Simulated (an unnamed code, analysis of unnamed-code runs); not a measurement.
```cif
data_cs7hg8f24
_symmetry_space_group_name_H-M 'P 1'
_symmetry_Int_Tables_number 1
_cell_length_a 8.9790
_cell_length_b 8.9790
_cell_length_c 8.9790
_cell_angle_alpha 90.000
_cell_angle_beta 90.000
_cell_angle_gamma 90.000
_cell_volume 723.92
loop_
_atom_site_label
_atom_site_type_symbol
_atom_site_fract_x
_atom_site_fract_y
_atom_site_fract_z
_atom_site_occupancy
Cs1 Cs 0.99807 0.99939 0.99980 1
Hg2 Hg 0.25253 0.24711 0.25068 1
F3 F 0.00881 0.24994 0.25015 1
F4 F 0.25134 0.25142 0.98536 1
F5 F 0.23469 0.00335 0.23305 1
Cs6 Cs 0.00002 0.99942 0.50016 1
Hg7 Hg 0.25174 0.24793 0.74741 1
F8 F 0.99223 0.24899 0.75095 1
F9 F 0.23982 0.25873 0.51151 1
F10 F 0.23505 0.99518 0.76650 1
Cs11 Cs 0.00015 0.49950 0.99973 1
Hg12 Hg 0.25145 0.75106 0.25240 1
F13 F 0.99137 0.75005 0.24960 1
F14 F 0.25084 0.74756 0.01439 1
F15 F 0.24846 0.49452 0.25159 1
Cs16 Cs 0.00227 0.49945 0.50011 1
Hg17 Hg 0.25269 0.75188 0.74912 1
F18 F 0.00842 0.74899 0.74953 1
F19 F 0.23983 0.74023 0.48834 1
F20 F 0.24892 0.50498 0.74786 1
Cs21 Cs 0.50010 0.99942 0.99975 1
Hg22 Hg 0.74889 0.24693 0.25159 1
F23 F 0.49305 0.26253 0.23554 1
F24 F 0.75131 0.24725 0.99500 1
F25 F 0.76034 0.01092 0.24082 1
Cs26 Cs 0.50075 0.49944 0.50020 1
Hg27 Hg 0.74804 0.24849 0.74761 1
F28 F 0.50713 0.26480 0.76248 1
F29 F 0.76626 0.26585 0.50389 1
F30 F 0.76067 0.98832 0.75930 1
Cs31 Cs 0.50046 0.49943 0.99996 1
Hg32 Hg 0.74776 0.75022 0.25242 1
F33 F 0.50735 0.73450 0.23741 1
F34 F 0.75169 0.75147 0.00488 1
F35 F 0.74966 0.48499 0.24787 1
Hg36 Hg 0.74897 0.75178 0.74842 1
F37 F 0.49367 0.73644 0.76520 1
F38 F 0.76524 0.73203 0.49631 1
F39 F 0.75012 0.51313 0.75233 1
_calc_subject 'A hop of Cs in CsHgF3 (Pm-3m), charge −1'
_calc_method 'plane-wave PAW DFT, LDA; relaxation of all atoms of a defect supercell at fixed charge in a uniform background (and 2 further levels or steps)'
_calc_program 'unnamed code'
_calc_settings_of_one_run 'cutoff 420 eV, 1×1×1 k-mesh, hop length ideal 4.48952 Å'
_calc_cost '5 runs, 13 min in all on 4 threads of AMD EPYC 7R43, shared host (the runs of this entry)'
_calc_notes 'The cell carries charge −1 in a uniform background. One k-point samples the zone, so gaps and level spacings can miss the band edges. Limits: sampling at the zone centre alone can move energies of charged and open-shell states by tenths of an eV or more in cells of this size; periodic copies of the defect are only 9.0 Å apart; spin–orbit coupling, which can matter with heavy atoms, is left out.'
_calc_barrier_forward '1.29 eV (in doubt, see below)'
_calc_barrier_backward '1.29 eV'
_calc_end_less_start '0.00 eV'
_calc_hop_length '4.54 Å'
_calc_band_iterations_as_the_log_counts_them '31'
```

[Logs are printed without paths, hosts, clocks, repeated set-up lines and the standing remarks that a program may print on its own settings, such as how far it seeks lower states.]

[Hosts, paths, dates, database ids (printed as entryN), source tags and the programs' standing remarks are cut or masked in the printed files.]
